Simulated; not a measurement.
## V_O (site 1) in Li5SbO5 (C2/m), charge +1

Aim: the structure, spin and electronic states of V_O (site 1) in Li5SbO5 (C2/m) with charge +1. The model is a cell of 88 host atoms with 1 O taken out.

Main program and level: unnamed code; plane-wave PAW DFT, PBEsol; relaxation and single points of a defect supercell at fixed charge in a uniform background.

## Step 1: The structure

The cell holds 87 atoms: 40 Li, 8 Sb and 39 O. Its edges and angles: a = 10.478 Å, b = 10.478 Å, c = 11.601 Å, α = 107.4°, β = 107.4°, γ = 45.2°. It derives from Li5SbO5 (space group C2/m). Nearest the centre at fractional (0.573, 0.573, 0.413): Li67 at 1.94 Å, Li68 at 1.95 Å, Sb82 at 1.98 Å, Li80 at 2.00 Å, Li25 at 2.05 Å, Li47 at 2.05 Å, O9 at 2.77 Å, O86 at 2.82 Å. The cell carries charge +1.

Known beforehand: the electronic dielectric constant, (3.28, 3.42, 3.24), and the static one, principal values (10.17, 11.71, 14.19), from a response run on this crystal (DFPT, PBEsol) at that run's own cell.

The cell's shortest repeat is 8.1 Å.

The run is spin-polarised, with the moment locked to 1 μB.

## Step 2: Geometry, PBEsol

Random displacements of about 0.05 Å break the site symmetry at the start, so that the relaxation can reach a distorted minimum if there is one. Forces are taken at one point at (¼, ¼, ¼). The cell holds 1 electron fewer than the neutral one, with a uniform background that keeps it neutral on the whole. The electron count is odd, so at least one spin is unpaired; this run locks the moment at 1 μB.

qp1_M1.relax/input.yaml reads:

```yaml
crystal:
  lattice:
    - [9.67252098, -4.02857631, -0.00426999]
    - [9.67252098, 4.02857631, -0.00426999]
    - [-3.76185093, 0.0, 10.97365032]
  atoms:
    - { symbol: Li, position: [0.14416166, 0.14416166, 0.32854629] }
    - { symbol: Li, position: [0.0, 0.0, 0.25] }
    - { symbol: Li, position: [0.34427385, 0.34427385, 0.43001391] }
    - { symbol: Li, position: [0.15572615, 0.15572615, 0.06998609] }
    - { symbol: Li, position: [0.35583834, 0.35583834, 0.17145371] }
    - { symbol: Sb, position: [0.0, 0.0, 0.0] }
    - { symbol: O, position: [0.07251339, 0.07251339, 0.41288109] }
    - { symbol: O, position: [0.25, 0.25, 0.0] }
    - { symbol: O, position: [0.42104472, 0.42104472, 0.34073076] }
    - { symbol: O, position: [0.07895528, 0.07895528, 0.15926924] }
    - { symbol: O, position: [0.42748661, 0.42748661, 0.08711891] }
    - { symbol: Li, position: [0.14416166, 0.14416166, 0.82854629] }
    - { symbol: Li, position: [0.0, 0.0, 0.75] }
    - { symbol: Li, position: [0.34427385, 0.34427385, 0.93001391] }
    - { symbol: Li, position: [0.15572615, 0.15572615, 0.56998609] }
    - { symbol: Li, position: [0.35583834, 0.35583834, 0.67145371] }
    - { symbol: Sb, position: [0.0, 0.0, 0.5] }
    - { symbol: O, position: [0.07251339, 0.07251339, 0.91288109] }
    - { symbol: O, position: [0.25, 0.25, 0.5] }
    - { symbol: O, position: [0.42104472, 0.42104472, 0.84073076] }
    - { symbol: O, position: [0.07895528, 0.07895528, 0.65926924] }
    - { symbol: O, position: [0.42748661, 0.42748661, 0.58711891] }
    - { symbol: Li, position: [0.14416166, 0.64416166, 0.32854629] }
    - { symbol: Li, position: [0.0, 0.5, 0.25] }
    - { symbol: Li, position: [0.34427385, 0.84427385, 0.43001391] }
    - { symbol: Li, position: [0.15572615, 0.65572615, 0.06998609] }
    - { symbol: Li, position: [0.35583834, 0.85583834, 0.17145371] }
    - { symbol: Sb, position: [0.0, 0.5, 0.0] }
    - { symbol: O, position: [0.07251339, 0.57251339, 0.41288109] }
    - { symbol: O, position: [0.25, 0.75, 0.0] }
    - { symbol: O, position: [0.42104472, 0.92104472, 0.34073076] }
    - { symbol: O, position: [0.07895528, 0.57895528, 0.15926924] }
    - { symbol: O, position: [0.42748661, 0.92748661, 0.08711891] }
    - { symbol: Li, position: [0.14416166, 0.64416166, 0.82854629] }
    - { symbol: Li, position: [0.0, 0.5, 0.75] }
    - { symbol: Li, position: [0.34427385, 0.84427385, 0.93001391] }
    - { symbol: Li, position: [0.15572615, 0.65572615, 0.56998609] }
    - { symbol: Li, position: [0.35583834, 0.85583834, 0.67145371] }
    - { symbol: Sb, position: [0.0, 0.5, 0.5] }
    - { symbol: O, position: [0.07251339, 0.57251339, 0.91288109] }
    - { symbol: O, position: [0.25, 0.75, 0.5] }
    - { symbol: O, position: [0.42104472, 0.92104472, 0.84073076] }
    - { symbol: O, position: [0.07895528, 0.57895528, 0.65926924] }
    - { symbol: O, position: [0.42748661, 0.92748661, 0.58711891] }
    - { symbol: Li, position: [0.64416166, 0.14416166, 0.32854629] }
    - { symbol: Li, position: [0.5, 0.0, 0.25] }
    - { symbol: Li, position: [0.84427385, 0.34427385, 0.43001391] }
    - { symbol: Li, position: [0.65572615, 0.15572615, 0.06998609] }
    - { symbol: Li, position: [0.85583834, 0.35583834, 0.17145371] }
    - { symbol: Sb, position: [0.5, 0.0, 0.0] }
    - { symbol: O, position: [0.57251339, 0.07251339, 0.41288109] }
    - { symbol: O, position: [0.75, 0.25, 0.0] }
    - { symbol: O, position: [0.92104472, 0.42104472, 0.34073076] }
    - { symbol: O, position: [0.57895528, 0.07895528, 0.15926924] }
    - { symbol: O, position: [0.92748661, 0.42748661, 0.08711891] }
    - { symbol: Li, position: [0.64416166, 0.14416166, 0.82854629] }
    - { symbol: Li, position: [0.5, 0.0, 0.75] }
    - { symbol: Li, position: [0.84427385, 0.34427385, 0.93001391] }
    - { symbol: Li, position: [0.65572615, 0.15572615, 0.56998609] }
    - { symbol: Li, position: [0.85583834, 0.35583834, 0.67145371] }
    - { symbol: Sb, position: [0.5, 0.0, 0.5] }
    - { symbol: O, position: [0.57251339, 0.07251339, 0.91288109] }
    - { symbol: O, position: [0.75, 0.25, 0.5] }
    - { symbol: O, position: [0.92104472, 0.42104472, 0.84073076] }
    - { symbol: O, position: [0.57895528, 0.07895528, 0.65926924] }
    - { symbol: O, position: [0.92748661, 0.42748661, 0.58711891] }
    - { symbol: Li, position: [0.64416166, 0.64416166, 0.32854629] }
    - { symbol: Li, position: [0.5, 0.5, 0.25] }
    - { symbol: Li, position: [0.84427385, 0.84427385, 0.43001391] }
    - { symbol: Li, position: [0.65572615, 0.65572615, 0.06998609] }
    - { symbol: Li, position: [0.85583834, 0.85583834, 0.17145371] }
    - { symbol: Sb, position: [0.5, 0.5, 0.0] }
    - { symbol: O, position: [0.75, 0.75, 0.0] }
    - { symbol: O, position: [0.92104472, 0.92104472, 0.34073076] }
    - { symbol: O, position: [0.57895528, 0.57895528, 0.15926924] }
    - { symbol: O, position: [0.92748661, 0.92748661, 0.08711891] }
    - { symbol: Li, position: [0.64416166, 0.64416166, 0.82854629] }
    - { symbol: Li, position: [0.5, 0.5, 0.75] }
    - { symbol: Li, position: [0.84427385, 0.84427385, 0.93001391] }
    - { symbol: Li, position: [0.65572615, 0.65572615, 0.56998609] }
    - { symbol: Li, position: [0.85583834, 0.85583834, 0.67145371] }
    - { symbol: Sb, position: [0.5, 0.5, 0.5] }
    - { symbol: O, position: [0.57251339, 0.57251339, 0.91288109] }
    - { symbol: O, position: [0.75, 0.75, 0.5] }
    - { symbol: O, position: [0.92104472, 0.92104472, 0.84073076] }
    - { symbol: O, position: [0.57895528, 0.57895528, 0.65926924] }
    - { symbol: O, position: [0.92748661, 0.92748661, 0.58711891] }
  host:
    repeats: [2, 2, 2]
    atoms:
      - { symbol: Li, position: [0.28832333, 0.28832333, 0.65709259] }
      - { symbol: Li, position: [0.0, 0.0, 0.5] }
      # ... 9 more atoms of the perfect host
total_charge: 1
basis:
  ecutwfc: 420
  xc_grid: 2
hamiltonian:
  xc: pbesol
kpoints:
  mp_grid: { grid: [1, 1, 1], shift: [0.25, 0.25, 0.25] }
magnetization:
  spin_polarized: true
  initial_magnetization: 1
  spin_locking: { lock_magnetization: hard }
scf:
  occupations: { method: fixed }
  max_iter: 100
output:
  forces: true
  charged_corrections:
    epsilon: [3.28, 3.42, 3.24]
    static_epsilon: [[14.06, 0.0, 0.71], [0.0, 11.71, 0.0], [0.71, 0.0, 10.3]]
    defect_position: [0.572513, 0.572513, 0.412881]
relax:
  f_tol: 0.02
  max_steps: 80
  random_displacement: { amplitude: 0.05, seed: 630 }
checkpoint:
  write: "../qp1_M1.relax.run"
  compress: false
  write_wavefunctions: true
  write_every: 100000
```

On the command line:

```
> dft run input.yaml --threads 4 --pin off --max-ram 7536MiB --backend cpu --events-out ev --progress --plain --runs-dir out
```

Numbers of over 12 decimals in the logs are rounded to 6 here.

What it wrote:

```text
[... repeated set-up lines and file paths are left out, and long positions are rounded to six places ...]
Engine: dft, aarch64-unknown-linux-gnu
Pseudopotentials: kind: paw
Pseudopotential: Li, paw, valence charge 3, recommended cutoff 420 eV (normal), Li.paw
Pseudopotential: Sb, paw, valence charge 15, recommended cutoff 420 eV (normal), Sb.paw
Pseudopotential: O, paw, valence charge 6, recommended cutoff 420 eV (normal), O.paw
Functional definition: PBEsol
  exchange = pbesol_x
  correlation = pbesol_c
Crystal: 87 atoms, lattice volume = 855.080 Å³
Basis set: ecut = 420 eV, 16739 PW (Γ), exchange–correlation on 144×144×160 points (8 copies of the dense FFT grid, shifted against one another)
Bands: 324, of which v1, the nominal top of the filled ones, is band 237 counted from 1 (236 counted from 0)
Symmetry: 1 space group operations
k-points: 1
Non-local potential: Li, projectors of the file, l = 0: 3, l = 1: 2, l = 2: 1
Non-local potential: Sb, projectors of the file, l = 0: 2, l = 1: 2, l = 2: 2, l = 3: 2
Non-local potential: O, projectors of the file, l = 0: 2, l = 1: 2, l = 2: 1
PAW form: soft (Blöchl's): semilocal exchange-correlation on the pseudo side does not see the compensation charge
PAW frozen core: Sb, regenerated for the run's functional, and the local potential with it (the file was generated under x = pbe(κ = 0.804, μ = 0.219515), c = pbe(β = 0.066725))
PAW frozen core: O, regenerated for the run's functional, and the local potential with it (the file was generated under x = pbe(κ = 0.804, μ = 0.219515), c = pbe(β = 0.066725))
PAW one-centre angular grid: Li, 110 points (default); XC on 64 Gauss nodes
PAW one-centre angular grid: Sb, 590 points (default); XC on 64 Gauss nodes
PAW one-centre angular grid: O, 110 points (default); XC on 64 Gauss nodes
Initial density: superposition of atomic densities (chi_scale 0.1, normalization cell, long waves kept (reshape's long-wave potential 0.38 eV rms))
Starting moments: Σ|m| = 1 μB on 87 of 87 sites
Initial wavefunctions: pseudopotential atomic-orbital guess
Functional: x = pbesol(κ = 0.804, μ = 0.123457), c = pbesol(β = 0.046)
SCF iter   1: F=—  HF=-81343.373652 eV  |F-HF|=—  |Δ(HF+E_count)|=         —  Δρ=3.97e-2 (↑3.80e-2 ↓3.97e-2)  dr2=5.41e1  dr2_m=1.02e-1  M=1.000 μB ∫|m|=1.031 μB  β_m=0.30  ethr=3.10e-3  ⟨swp⟩=4.0  Hψ=2052  notcnv=0  defer=168
preconditioner: auto → Resta (q_TF=auto, 2.472 Å⁻¹)  ε∞=3.1  [insulator: Δε(μ)=0.538 eV  Ē_g=15.473 eV  n_scr=210 (ndim 8)  ℏωp=22.5 eV  f_vac=0.000  ε∞_Penn≈3.1]
spin=Collinear: Resta preconditioning applied to the charge; magnetization (m = ρ↑ − ρ↓) channel mixes plain (no charge-response kernel on spin).
SCF iter   2: F=—  HF=-81332.992849 eV  |F-HF|=—  |Δ(HF+E_count)|=    1.04e1  Δρ=2.59e-2 (↑2.48e-2 ↓2.59e-2)  dr2=2.06e1  dr2_m=5.69e-2  M=1.000 μB ∫|m|=1.030 μB  β_m=0.50  ethr=3.10e-3  ⟨swp⟩=2.0  Hψ=837  notcnv=0  defer=164
SCF iter   3: F=—  HF=-81327.421523 eV  |F-HF|=—  |Δ(HF+E_count)|=    5.57e0  Δρ=8.86e-3 (↑8.48e-3 ↓8.86e-3)  dr2=3.08e0  dr2_m=6.56e-3  M=1.000 μB ∫|m|=1.051 μB  β_m=0.54  ethr=3.10e-3  ⟨swp⟩=2.0  Hψ=1065  notcnv=0  defer=167
SCF iter   4: F=—  HF=-81326.919637 eV  |F-HF|=—  |Δ(HF+E_count)|=   5.02e-1  Δρ=3.44e-3 (↑2.95e-3 ↓3.44e-3)  dr2=4.64e-1  dr2_m=2.71e-3  M=1.000 μB ∫|m|=1.066 μB  β_m=0.58  ethr=6.51e-4  ⟨swp⟩=2.0  Hψ=794  notcnv=0  defer=170
SCF iter   5: F=—  HF=-81326.915599 eV  |F-HF|=—  |Δ(HF+E_count)|=   4.04e-3  Δρ=1.55e-3 (↑1.55e-3 ↓1.52e-3)  dr2=1.14e-1  dr2_m=6.48e-5  M=1.000 μB ∫|m|=1.070 μB  β_m=0.68  ethr=9.81e-5  ⟨swp⟩=2.0  Hψ=976  notcnv=0  defer=171
SCF iter   6: F=—  HF=-81326.948947 eV  |F-HF|=—  |Δ(HF+E_count)|=   3.33e-2  Δρ=1.05e-3 (↑9.53e-4 ↓1.05e-3)  dr2=3.26e-2  dr2_m=1.02e-4  M=1.000 μB ∫|m|=1.073 μB  β_m=0.60  ethr=2.40e-5  ⟨swp⟩=3.0  Hψ=795  notcnv=0  defer=171
SCF iter   7: F=—  HF=-81326.950600 eV  |F-HF|=—  |Δ(HF+E_count)|=   1.65e-3  Δρ=2.97e-4 (↑2.78e-4 ↓2.97e-4)  dr2=3.31e-3  dr2_m=1.23e-5  M=1.000 μB ∫|m|=1.074 μB  β_m=0.74  ethr=6.88e-6  ⟨swp⟩=2.0  Hψ=789  notcnv=0  defer=171
SCF iter   8: F=—  HF=-81326.954222 eV  |F-HF|=—  |Δ(HF+E_count)|=   3.62e-3  Δρ=9.84e-5 (↑9.82e-5 ↓9.84e-5)  dr2=3.54e-4  dr2_m=8.39e-7  M=1.000 μB ∫|m|=1.073 μB  β_m=0.77  ethr=7.01e-7  ⟨swp⟩=2.0  Hψ=904  notcnv=0  defer=171
SCF iter   9: F=—  HF=-81326.954671 eV  |F-HF|=—  |Δ(HF+E_count)|=   4.49e-4  Δρ=7.21e-5 (↑6.87e-5 ↓7.21e-5)  dr2=1.49e-4  dr2_m=2.54e-7  M=1.000 μB ∫|m|=1.073 μB  β_m=0.67  ethr=7.49e-8  ⟨swp⟩=2.0  Hψ=799  notcnv=0  defer=171
SCF iter  10: F=—  HF=-81326.954680 eV  |F-HF|=—  |Δ(HF+E_count)|=   8.91e-6  Δρ=2.03e-5 (↑1.97e-5 ↓2.03e-5)  dr2=1.13e-5  dr2_m=5.74e-8  M=1.000 μB ∫|m|=1.073 μB  β_m=0.71  ethr=3.15e-8  ⟨swp⟩=2.0  Hψ=796  notcnv=0  defer=171
SCF iter  11: F=-81326.954690 eV  HF=-81326.954689 eV  |F-HF|=8.00e-7  |Δ(HF+E_count)|=   9.55e-6  Δρ=8.73e-6 (↑8.73e-6 ↓8.47e-6)  dr2=2.40e-6  dr2_m=9.52e-9  M=1.000 μB ∫|m|=1.073 μB  ethr=2.11e-9  ⟨swp⟩=3.0  Hψ=1436  notcnv=0
SCF 1 converged in 11 iterations: F = -81326.954690 eV  dr2 = 2.40e-6
  greatest PAW one-centre occupation: 1.000 electrons in one spin orbital (limit 2), on the Li atom at site 13 (counted from 0), in its partial waves of l = 0
relax step   1: F+E_penalty+E_count = -81326.95469010 eV  Δ(F+E_penalty+E_count) = +0.000e0 eV  max|allowed force component| = 2.628e0 eV/Å  Δτ_max = 0.0000 Å  (11 SCF iters, dr2 threshold 1.00e-5 eV, accepted)
[... the SCF cycles and remarks between the steps are left out from here to the last step ...]
relax step   2: F+E_penalty+E_count = -81328.51488435 eV  Δ(F+E_penalty+E_count) = -1.560e0 eV  max|allowed force component| = 7.024e-1 eV/Å  Δτ_max = 0.1960 Å  (7 SCF iters, dr2 threshold 1.00e-4 eV, accepted)
relax step   3: F+E_penalty+E_count = -81328.80231285 eV  Δ(F+E_penalty+E_count) = -2.874e-1 eV  max|allowed force component| = 4.962e-1 eV/Å  Δτ_max = 0.2000 Å  (7 SCF iters, dr2 threshold 3.08e-5 eV, accepted)
relax step   4: F+E_penalty+E_count = -81329.00622805 eV  Δ(F+E_penalty+E_count) = -2.039e-1 eV  max|allowed force component| = 1.333e-1 eV/Å  Δτ_max = 0.2000 Å  (7 SCF iters, dr2 threshold 1.76e-5 eV, accepted)
relax step   5: F+E_penalty+E_count = -81329.03016445 eV  Δ(F+E_penalty+E_count) = -2.394e-2 eV  max|allowed force component| = 5.681e-2 eV/Å  Δτ_max = 0.1534 Å  (8 SCF iters, dr2 threshold 1.28e-6 eV, accepted)
relax step   6: F+E_penalty+E_count = -81329.03428588 eV  Δ(F+E_penalty+E_count) = -4.121e-3 eV  max|allowed force component| = 2.730e-2 eV/Å  Δτ_max = 0.0528 Å  (9 SCF iters, accepted)
SCF iter   1: F=—  HF=-81329.036520 eV  |F-HF|=—  |Δ(HF+E_count)|=         —  Δρ=5.37e-4 (↑5.21e-4 ↓5.37e-4)  dr2=4.98e-3  dr2_m=2.00e-5  M=1.000 μB ∫|m|=1.078 μB  β_m=0.30  ethr=1.01e-5  ⟨swp⟩=5.0  Hψ=1389  notcnv=0  defer=171
SCF iter   2: F=—  HF=-81329.036098 eV  |F-HF|=—  |Δ(HF+E_count)|=   4.22e-4  Δρ=3.85e-4 (↑3.74e-4 ↓3.85e-4)  dr2=2.69e-3  dr2_m=1.04e-5  M=1.000 μB ∫|m|=1.077 μB  β_m=0.65  ethr=1.05e-6  ⟨swp⟩=1.0  Hψ=664  notcnv=0  defer=171
SCF iter   3: F=—  HF=-81329.035768 eV  |F-HF|=—  |Δ(HF+E_count)|=   3.30e-4  Δρ=1.07e-4 (↑1.06e-4 ↓1.07e-4)  dr2=3.40e-4  dr2_m=1.05e-7  M=1.000 μB ∫|m|=1.077 μB  β_m=0.55  ethr=5.69e-7  ⟨swp⟩=2.5  Hψ=884  notcnv=0  defer=166
SCF iter   4: F=—  HF=-81329.035687 eV  |F-HF|=—  |Δ(HF+E_count)|=   8.09e-5  Δρ=2.81e-5 (↑2.76e-5 ↓2.81e-5)  dr2=1.38e-5  dr2_m=3.11e-8  M=1.000 μB ∫|m|=1.077 μB  β_m=0.72  ethr=7.18e-8  ⟨swp⟩=2.0  Hψ=786  notcnv=0  defer=166
SCF iter   5: F=—  HF=-81329.035091 eV  |F-HF|=—  |Δ(HF+E_count)|=   5.96e-4  Δρ=1.21e-5 (↑1.19e-5 ↓1.21e-5)  dr2=3.61e-6  dr2_m=2.06e-9  M=1.000 μB ∫|m|=1.077 μB  β_m=0.68  ethr=2.93e-9  ⟨swp⟩=2.0  Hψ=866  notcnv=0  defer=166
SCF iter   6: F=—  HF=-81329.035092 eV  |F-HF|=—  |Δ(HF+E_count)|=   4.68e-7  Δρ=3.93e-6 (↑3.84e-6 ↓3.93e-6)  dr2=4.00e-7  dr2_m=5.51e-10  M=1.000 μB ∫|m|=1.077 μB  β_m=0.66  ethr=7.63e-10  ⟨swp⟩=2.0  Hψ=795  notcnv=0  defer=166
SCF iter   7: F=-81329.035092 eV  HF=-81329.035092 eV  |F-HF|=4.45e-8  |Δ(HF+E_count)|=   1.45e-7  Δρ=1.20e-6 (↑1.18e-6 ↓1.20e-6)  dr2=4.41e-8  dr2_m=5.30e-11  M=1.000 μB ∫|m|=1.077 μB  ethr=2.11e-11  ⟨swp⟩=3.0  Hψ=1442  notcnv=0
SCF 7 converged in 7 iterations: F = -81329.035092 eV  dr2 = 4.41e-8
relax step   7: F+E_penalty+E_count = -81329.03509208 eV  Δ(F+E_penalty+E_count) = -8.062e-4 eV  max|allowed force component| = 5.092e-3 eV/Å  Δτ_max = 0.0341 Å  (7 SCF iters, accepted)
NSCF: frozen V_eff on 1 k-points
the band table was solved once a step of the walk had ended and its energy, with any forces and stress, was formed, with the checks that follow a solve (2968 applications of the Hamiltonian). They found nothing against the state; [...]
SCF converged after 7 iterations
Stability checked in part: among states of this total moment the steps that led to this state did not find it unstable. No probe was made; neither looks for a lower state of another moment (fixed_total_moment; see scf.lower_state_search)
Magnetization: 1.0000 μB (237.0000 up, 236.0000 down)
Absolute magnetization: 1.0830 μB (∫|ρ↑−ρ↓|, with the PAW one-centre terms)
Spin contamination: 0.0021 ħ² per cell (⟨S²⟩ above its minimum at these occupations)
Per-site moments (μB) at R_I (Å): [(0.00023588, 0.799676), (-4.918989297267741e-5, 0.811050), (0.000633099, 0.841164), [... 84 left out ...]
Free energy (F): -81329.035092 eV
Harris-Foulkes:  -81329.035092 eV  (|F-HF|=4.45e-8)
Internal energy: -81329.035092 eV  (E = F + TS)
E sigma→0 (E₀):  -81329.035092 eV
Fermi energy:    6.232160 (↑ 6.232160, ↓ 4.850618) eV
--- Per-component energies (eV) ---
  E_band       = -5098.091925
  E_kinetic    = 9442.218504
  E_local      = -36056.915680  (includes V_loc(G=0)·N_el)
  E_nonlocal   = 3548.459985
  E_hartree    = 14462.325556
  E_xc         = -4398.783898
  E_vxc        = -5017.120356  (∫ρ·V_xc dr)
  E_paw        = -42800.137570  (= ΣΔE_a)
  E_vpaw       = -5939.485693  (= ΣTr[D̂ρ^β])
  E_aug_tail   = 0.095880  (compensation charges beyond the density's cutoff)
  E_ewald      = -25530.328952
  E_core_change = 4.031085  (= ΣΔE_core)
  E_smearing   = -0.000000  (= −TS)
  E_closure    = -0.000000  (closes the sum)
  E_deformation_potential = 16.365089  (in the stress; not in F)
  Σ components = -81329.035092   (vs F -81329.035092, Δ=0.00e0)
--- Forces (eV/Å), atoms counted from 1 ---
  atom   1  Li    -0.00080115    -0.00427641     0.00141468
  atom   2  Li    -0.00028955     0.00018144    -0.00009966
  [... 6 atoms left out ...]
  atom   9  O     -0.00409962    -0.00205255    -0.00242883
  [... 15 atoms left out ...]
  atom  25  Li     0.00242702    -0.00151097     0.00087246
  [... 15 atoms left out ...]
  atom  41  O      0.00124270    -0.00019151     0.00026180
  [... 5 atoms left out ...]
  atom  47  Li    -0.00164442     0.00243894    -0.00131778
  [... 15 atoms left out ...]
  atom  63  O     -0.00268055    -0.00183853     0.00152964
  [... 3 atoms left out ...]
  atom  67  Li     0.00016363     0.00148054    -0.00035789
  atom  68  Li     0.00032355    -0.00078405    -0.00028293
  [... 11 atoms left out ...]
  atom  80  Li    -0.00003682     0.00140953     0.00133707
  [... 1 atom left out ...]
  atom  82  Sb     0.00509181     0.00088070    -0.00159829
  [... 3 atoms left out ...]
  atom  86  O     -0.00039728     0.00134233     0.00220445
  [... 1 atom left out ...]
  max |Σ_I F_I| component: 6.01e-5 eV/Å
--- Charged-cell corrections in eV (Makov–Payne, q = +1.000 e, ε = [[14.060, 0.000, 0.710], [0.000, 11.710, 0.000], [0.710, 0.000, 10.300]]) ---
  F (periodic)     = -81329.035092  (uncorrected; the corrections below are reported, never added to it)
  E_corr1          = +0.174125  (monopole, q²α_M/2ε̄L, of the cell on which ε is isotropic)
  F Makov-Payne    = -81328.860967  (F + E_corr1; no measured alignment; for a localised charge, not one spread in a band: unchecked)
  no potential alignment in this run, which stands beside a crystal: run the host's input off dft write-host-input, and read the two finished runs by dft place-levels (neither reads a slab, a wire or a sheet, whose cell leaves a vacuum)
--- Band table (eV) ---
  k-point 0 ↑: bands = ["-37.8283", "-37.7814", "-37.5449", "-37.5097", [... 316 left out ...] "17.0799", "17.1034", "17.1313", "17.2666"]
  k-point 0 ↓: bands = ["-37.8259", "-37.7783", "-37.5445", "-37.5086", [... 316 left out ...] "17.0947", "17.1313", "17.1688", "17.2947"]
--- Relaxed structure (7 steps of the walk, 7 accepted, 0 SCFs on fresh bases) ---
  F+E_penalty+E_count = -81329.03509208 eV   max|allowed force component| = 5.092e-3 eV/Å
  atoms:
    - { symbol: Li, position: [0.143017, 0.149009, 0.328777] }
    - { symbol: Li, position: [-0.003188, 0.005116, 0.249514] }
    [... 6 atoms left out ...]
    - { symbol: O, position: [0.434611, 0.413379, 0.335455] }
    [... 15 atoms left out ...]
    - { symbol: Li, position: [0.322863, 0.869705, 0.432545] }
    [... 15 atoms left out ...]
    - { symbol: O, position: [0.252651, 0.751432, 0.475485] }
    [... 5 atoms left out ...]
    - { symbol: Li, position: [0.865237, 0.328241, 0.437050] }
    [... 15 atoms left out ...]
    - { symbol: O, position: [0.760235, 0.255193, 0.511276] }
    [... 3 atoms left out ...]
    - { symbol: Li, position: [0.648909, 0.649975, 0.314163] }
    - { symbol: Li, position: [0.493359, 0.485962, 0.236006] }
    [... 11 atoms left out ...]
    - { symbol: Li, position: [0.666672, 0.669459, 0.595824] }
    [... 1 atom left out ...]
    - { symbol: Sb, position: [0.502178, 0.501688, 0.501250] }
    [... 3 atoms left out ...]
    - { symbol: O, position: [0.574251, 0.591272, 0.662543] }
    [... 1 atom left out ...]
```

It took 2.9 min on 4 threads of Arm Neoverse V2, shared host; peak memory 3.2 GiB; 11 min of CPU time.

(Part 1 of 2 ends here.)

[Logs are printed without paths, hosts, clocks, repeated set-up lines and the standing remarks that a program may print on its own settings, such as how far it seeks lower states.]

[Hosts, paths, dates, database ids (printed as entryN), source tags and the programs' standing remarks are cut or masked in the printed files.]

[A defect's name tells the site on which it was built; relaxed atoms can leave that site.]

[For some hosts the program warned that the k-mesh of the response run may be too coarse for force constants and the static dielectric constant; such warnings are not shown here.]
